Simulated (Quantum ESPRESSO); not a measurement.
# Phonon transport in KBr (Fm-3m) with pw.x and phono3py, part 4 of 5

Wanted: κ(T) of KBr with its sensitivity to mesh, solver and scattering.

Experimental results on record:
- thermal conductivity 3.4 W/m/K near room temperature (given in “Combining the AFLOW GIBBS and Elastic Libraries to efficiently and robustly screen thermo-mechanical properties of solids”, 2017, arXiv:1611.05714)
- thermal conductivity 3.4 W/m/K near room temperature (given in “Predicting the lattice thermal conductivity of solids by solving the Boltzmann transport equation: AFLOW - AAPL an automated, accurate and efficient framework”, 2017, arXiv:1611.05481)

Quantum ESPRESSO 7.5; DFT PBE, scalar-relativistic, plane waves, GBRV ultrasoft pseudopotentials.

So far. Step 3 (Finding the static equilibrium): After the last step pw.x solved the final cell once more on a basis chosen for it, which moves the energy without moving the atoms. Step 4 (Ground state at this cell): On a basis chosen for the relaxed cell the pressure is 0.025 GPa, small enough for phonons. The relaxed cell has a = 6.617 Å (conventional setting).

**5. Zone-centre response**

In a polar crystal the Born charges and ε∞ give the long-range dipole term that a finite supercell misses. They are those of this k-mesh and were not tested on a denser one; where the gap is small they converge slowly, and the LO modes with them.

The input, ph.in:

```
phonons
&INPUTPH
  prefix = 'x'
  outdir = './tmp'
  fildyn = 'x.dyn'
  tr2_ph = 1.0d-18
  epsil  = .true.
/
0.000000000 0.000000000 0.000000000
```

The input, scf.in:

```
&CONTROL
  calculation = 'scf'
  prefix      = 'x'
  outdir      = './tmp'
  pseudo_dir  = './pseudo'
  tprnfor     = .true.
  tstress     = .true.
/
&SYSTEM
  ibrav       = 0
  nat         = 2
  ntyp        = 2
  ecutwfc     = 40.0
  ecutrho     = 240.0
  occupations = 'fixed'
  nbnd        = 10
/
&ELECTRONS
  conv_thr         = 1.0d-12
  mixing_beta      = 0.7
  electron_maxstep = 100
/
ATOMIC_SPECIES
 K      39.0983  K.upf
 Br     79.9040  Br.upf
CELL_PARAMETERS angstrom
     0.000000000    3.308276855    3.308276855
     3.308276855    0.000000000    3.308276855
     3.308276855    3.308276855    0.000000000
ATOMIC_POSITIONS crystal
 K      0.000000000   0.000000000   0.000000000
 Br     0.500000000   0.500000000   0.500000000
K_POINTS automatic
 8 8 8 0 0 0
```

Started as:

```console
OMP_NUM_THREADS=1 mpirun -n 8 ph.x -nk 8 -in ph.in > ph.out
```

The program printed:

```text
[banner, memory and clock lines left out]
Program PHONON v.7.5

     ./tmp/x.save/

     IMPORTANT: XC functional enforced from input :
     Exchange-correlation= PBE
                           (   1   4   3   4   0   0   0)
     Any further DFT definition will be discarded
     Please, verify this is what you really want

     G-vector sticks info

     Check: negative core charge=   -0.000001
     Reading collected, re-writing distributed wavefunctions in ./tmp/

     Number and degeneracy of irreps per q-point
       N         xq(1)         xq(2)         xq(3)   N irreps
       1   0.000000000   0.000000000   0.000000000       2
        3   3

     Calculation of q =    0.0000000   0.0000000   0.0000000

     phonons

     bravais-lattice index     =            0
     lattice parameter (alat)  =       8.8413  a.u.
     unit-cell volume          =     488.6885 (a.u.)^3
     number of atoms/cell      =            2
     number of atomic types    =            2
     kinetic-energy cut-off    =      40.0000  Ry
     charge density cut-off    =     240.0000  Ry
     convergence threshold     =      1.0E-18
     beta                      =       0.7000
     number of iterations used =            4
     Exchange-correlation= PBE
                           (   1   4   3   4   0   0   0)

     celldm(1)=    8.84129  celldm(2)=    0.00000  celldm(3)=    0.00000
     celldm(4)=    0.00000  celldm(5)=    0.00000  celldm(6)=    0.00000

     crystal axes: (cart. coord. in units of alat)
               a(1) = (  0.0000  0.7071  0.7071 )
               a(2) = (  0.7071  0.0000  0.7071 )
               a(3) = (  0.7071  0.7071  0.0000 )

     reciprocal axes: (cart. coord. in units 2 pi/alat)
               b(1) = ( -0.7071  0.7071  0.7071 )
               b(2) = (  0.7071 -0.7071  0.7071 )
               b(3) = (  0.7071  0.7071 -0.7071 )

     Atoms inside the unit cell:

     Cartesian axes

     site n.  atom      mass           positions (alat units)
        1  K      39.0983   tau(    1) = (    0.00000    0.00000    0.00000  )
        2  Br     79.9040   tau(    2) = (    0.70711    0.70711    0.70711  )

     Computing dynamical matrix for
                    q = (   0.0000000   0.0000000   0.0000000 )

     49 Sym.Ops. (with q -> -q+G )

     G cutoff =  475.2071  (  30731 G-vectors)     FFT grid: ( 45, 45, 45)
     G cutoff =  316.8047  (  16625 G-vectors)  smooth grid: ( 36, 36, 36)
     number of k points=    29
                       cart. coord. in units 2pi/alat
        k(    1) = (   0.0000000   0.0000000   0.0000000), wk =   0.0039062
        k(    2) = (   0.0883883   0.0883883  -0.0883883), wk =   0.0312500
        k(    3) = (   0.1767767   0.1767767  -0.1767767), wk =   0.0312500
        k(    4) = (   0.2651650   0.2651650  -0.2651650), wk =   0.0312500
        k(    5) = (  -0.3535534  -0.3535534   0.3535534), wk =   0.0156250
        k(    6) = (   0.1767767   0.0000000   0.0000000), wk =   0.0234375
        k(    7) = (   0.2651650   0.0883883  -0.0883883), wk =   0.0937500
        k(    8) = (   0.3535534   0.1767767  -0.1767767), wk =   0.0937500
        k(    9) = (  -0.2651650  -0.4419417   0.4419417), wk =   0.0937500
        k(   10) = (  -0.1767767  -0.3535534   0.3535534), wk =   0.0937500
        k(   11) = (  -0.0883883  -0.2651650   0.2651650), wk =   0.0937500
        k(   12) = (   0.0000000  -0.1767767   0.1767767), wk =   0.0468750
        k(   13) = (   0.3535534   0.0000000   0.0000000), wk =   0.0234375
        k(   14) = (   0.4419417   0.0883883  -0.0883883), wk =   0.0937500
        k(   15) = (  -0.1767767  -0.5303301   0.5303301), wk =   0.0937500
        k(   16) = (  -0.0883883  -0.4419417   0.4419417), wk =   0.0937500
[...]
k(   22) = (   0.3535534   0.1767767   0.0000000), wk =   0.0937500
        k(   23) = (  -0.2651650  -0.4419417   0.6187184), wk =   0.1875000
        k(   24) = (  -0.1767767  -0.3535534   0.5303301), wk =   0.0937500
        k(   25) = (  -0.1767767  -0.5303301   0.7071068), wk =   0.0937500
        k(   26) = (  -0.0883883  -0.4419417   0.6187184), wk =   0.1875000
        k(   27) = (   0.0000000  -0.3535534   0.5303301), wk =   0.0937500
        k(   28) = (  -0.7071068   0.1767767  -0.0000000), wk =   0.0468750
        k(   29) = (  -0.7071068   0.3535534   0.0000000), wk =   0.0234375

     PseudoPot. # 1 for K  read from file:
     ./pseudo/K.upf
     Pseudo is Ultrasoft + core correction, Zval =  9.0
     Using radial grid of  841 points,  6 beta functions with:
                l(1) =   0
                l(2) =   0
                l(3) =   1
                l(4) =   1
                l(5) =   2
                l(6) =   2
     Q(r) pseudized with  6 coefficients,  rinner =    1.500   1.500   1.500
                                                       1.500   1.500

     PseudoPot. # 2 for Br read from file:
     ./pseudo/Br.upf
     Pseudo is Ultrasoft + core correction, Zval =  7.0
     Using radial grid of  879 points,  6 beta functions with:
                l(1) =   0
                l(2) =   0
                l(3) =   1
                l(4) =   1
                l(5) =   2
                l(6) =   2
     Q(r) pseudized with  8 coefficients,  rinner =    1.100   1.100   1.100
                                                       1.100   1.100

     Mode symmetry, O_h (m-3m)  point group:

     Electric field:
     Dielectric constant
     Born effective charges as d Force / d E

     Atomic displacements:
     There are    2 irreducible representations

     Representation     1      3 modes -  To be done

     Representation     2      3 modes -  To be done

     Alpha used in Ewald sum =   2.4000

     Electric Fields Calculation

      thresh= 1.000E-02 alpha_mix =  0.700 |ddv_scf|^2 =  1.428E-07

      thresh= 3.779E-05 alpha_mix =  0.700 |ddv_scf|^2 =  1.371E-08

      thresh= 1.171E-05 alpha_mix =  0.700 |ddv_scf|^2 =  1.204E-09

      thresh= 3.471E-06 alpha_mix =  0.700 |ddv_scf|^2 =  8.065E-12

      thresh= 2.840E-07 alpha_mix =  0.700 |ddv_scf|^2 =  2.889E-13

      thresh= 5.375E-08 alpha_mix =  0.700 |ddv_scf|^2 =  1.589E-15

      thresh= 3.986E-09 alpha_mix =  0.700 |ddv_scf|^2 =  1.364E-16

      thresh= 1.168E-09 alpha_mix =  0.700 |ddv_scf|^2 =  6.641E-19

     End of electric fields calculation

          Dielectric constant in cartesian axis

          (       2.542246367      -0.000000000       0.000000000 )
          (       0.000000000       2.542246367       0.000000000 )
          (       0.000000000       0.000000000       2.542246367 )

          Effective charges (d Force / dE) in cartesian axis without acoustic sum rule applied (asr)

           atom    1  K     Mean Z*:        1.11527
      Ex  (        1.11527       -0.00000        0.00000 )
      Ey  (       -0.00000        1.11527       -0.00000 )
      Ez  (       -0.00000       -0.00000        1.11527 )
           atom    2  Br    Mean Z*:       -1.12779
      Ex  (       -1.12779        0.00000       -0.00000 )
      Ey  (        0.00000       -1.12779       -0.00000 )
      Ez  (       -0.00000       -0.00000       -1.12779 )

          Effective charges Sum: Mean:       -0.01252
             -0.01252       -0.00000       -0.00000
             -0.00000       -0.01252       -0.00000
             -0.00000       -0.00000       -0.01252

          Effective charges (d Force / dE) in cartesian axis with asr applied:
           atom    1  K     Mean Z*:        1.12153
      E*x (        1.12153       -0.00000        0.00000 )
      E*y (       -0.00000        1.12153        0.00000 )
      E*z (        0.00000        0.00000        1.12153 )
           atom    2  Br    Mean Z*:       -1.12153
      E*x (       -1.12153        0.00000       -0.00000 )
      E*y (        0.00000       -1.12153       -0.00000 )
      E*z (       -0.00000       -0.00000       -1.12153 )

     Representation #   1 modes #   1   2   3

     Self-consistent Calculation

      thresh= 1.000E-02 alpha_mix =  0.700 |ddv_scf|^2 =  1.180E-07

      thresh= 3.435E-05 alpha_mix =  0.700 |ddv_scf|^2 =  1.125E-08

      thresh= 1.060E-05 alpha_mix =  0.700 |ddv_scf|^2 =  3.008E-10

      thresh= 1.734E-06 alpha_mix =  0.700 |ddv_scf|^2 =  1.432E-11

      thresh= 3.784E-07 alpha_mix =  0.700 |ddv_scf|^2 =  7.038E-13

      thresh= 8.389E-08 alpha_mix =  0.700 |ddv_scf|^2 =  1.815E-15

      thresh= 4.261E-09 alpha_mix =  0.700 |ddv_scf|^2 =  1.397E-16

      thresh= 1.182E-09 alpha_mix =  0.700 |ddv_scf|^2 =  7.683E-19

     End of self-consistent calculation

     Convergence has been achieved

     Representation #   2 modes #   4   5   6

     Self-consistent Calculation

      thresh= 1.000E-02 alpha_mix =  0.700 |ddv_scf|^2 =  4.846E-07

      thresh= 6.962E-05 alpha_mix =  0.700 |ddv_scf|^2 =  7.140E-08

      thresh= 2.672E-05 alpha_mix =  0.700 |ddv_scf|^2 =  2.698E-10

      thresh= 1.643E-06 alpha_mix =  0.700 |ddv_scf|^2 =  2.013E-11

      thresh= 4.486E-07 alpha_mix =  0.700 |ddv_scf|^2 =  3.153E-13

      thresh= 5.615E-08 alpha_mix =  0.700 |ddv_scf|^2 =  1.500E-15

      thresh= 3.873E-09 alpha_mix =  0.700 |ddv_scf|^2 =  9.866E-17

      thresh= 9.933E-10 alpha_mix =  0.700 |ddv_scf|^2 =  3.662E-19

     End of self-consistent calculation

     Convergence has been achieved

     Number of q in the star =    1
     List of q in the star:
          1   0.000000000   0.000000000   0.000000000

          Dielectric constant in cartesian axis

          (       2.542246367      -0.000000000       0.000000000 )
          (       0.000000000       2.542246367       0.000000000 )
          (       0.000000000       0.000000000       2.542246367 )

          Effective charges (d Force / dE) in cartesian axis without acoustic sum rule applied (asr)

           atom    1  K     Mean Z*:        1.11527
      Ex  (        1.11527       -0.00000        0.00000 )
      Ey  (       -0.00000        1.11527       -0.00000 )
      Ez  (       -0.00000       -0.00000        1.11527 )
           atom    2  Br    Mean Z*:       -1.12779
      Ex  (       -1.12779        0.00000       -0.00000 )
      Ey  (        0.00000       -1.12779       -0.00000 )
      Ez  (       -0.00000       -0.00000       -1.12779 )

          Effective charges Sum: Mean:       -0.01252
             -0.01252       -0.00000       -0.00000
             -0.00000       -0.01252       -0.00000
             -0.00000       -0.00000       -0.01252

          Effective charges (d Force / dE) in cartesian axis with asr applied:
           atom    1  K     Mean Z*:        1.12153
      E*x (        1.12153       -0.00000        0.00000 )
      E*y (       -0.00000        1.12153        0.00000 )
      E*z (        0.00000        0.00000        1.12153 )
           atom    2  Br    Mean Z*:       -1.12153
      E*x (       -1.12153        0.00000       -0.00000 )
      E*y (        0.00000       -1.12153       -0.00000 )
      E*z (       -0.00000       -0.00000       -1.12153 )

     Diagonalizing the dynamical matrix

     q = (    0.000000000   0.000000000   0.000000000 )

 **************************************************************************
     freq (    1) =      -0.077595 [THz] =      -2.588289 [cm-1]
     freq (    2) =      -0.077595 [THz] =      -2.588289 [cm-1]
     freq (    3) =      -0.077595 [THz] =      -2.588289 [cm-1]
     freq (    4) =       3.323361 [THz] =     110.855395 [cm-1]
     freq (    5) =       3.323361 [THz] =     110.855395 [cm-1]
     freq (    6) =       3.323361 [THz] =     110.855395 [cm-1]
 **************************************************************************

     Mode symmetry, O_h (m-3m)  point group:

     freq (   1-   3) =         -2.6  [cm-1]   --> T_1u G_15  G_4- I
     freq (   4-   6) =        110.9  [cm-1]   --> T_1u G_15  G_4- I
```

Wall time 59 s (8 MPI ranks of Arm Neoverse V2, shared host).

Numbers from this step:

```yaml
gamma_frequencies: -2.59, -2.59, -2.59, 110.9, 110.9, 110.9 cm⁻¹ (negative: imaginary)
gamma_symmetry: T_1u G_15 G_4- I, T_1u G_15 G_4- I, T_1u G_15 G_4- I, T_1u G_15 G_4- I, T_1u G_15 G_4- I, T_1u G_15 G_4- I
```

ε∞:

```
2.54 0.00 0.00
0.00 2.54 0.00
0.00 0.00 2.54
```

Born charge (rows field, columns displacement), before the sum rule (e), principal values of the symmetric part by kind of site:

| atom | atoms with these values | low | middle | high | mean |
| --- | --- | --- | --- | --- | --- |
| K1 | 1 | 1.12 | 1.12 | 1.12 | 1.12 |
| Br2 | 1 | -1.13 | -1.13 | -1.13 | -1.13 |

In full for K1:

```
1.12 0.00 0.00
0.00 1.12 0.00
0.00 0.00 1.12
```

The Born charges sum to zero within 0.013 e; the rest is removed before use. Acoustic frequencies in this log differ from zero by the error of the sum rule, which ph.x does not impose.

[end of part 4 of 5]

[Logs are printed without paths, hosts, clocks, repeated set-up lines and the standing remarks that a program may print on its own settings, such as how far it seeks lower states.]

[Hosts, paths, dates, database ids (printed as entryN), source tags and the programs' standing remarks are cut or masked in the printed files.]

[A step with changed settings may run another functional than the one named; its input shows which.]

[Of the runs on displaced cells, only some may be shown.]
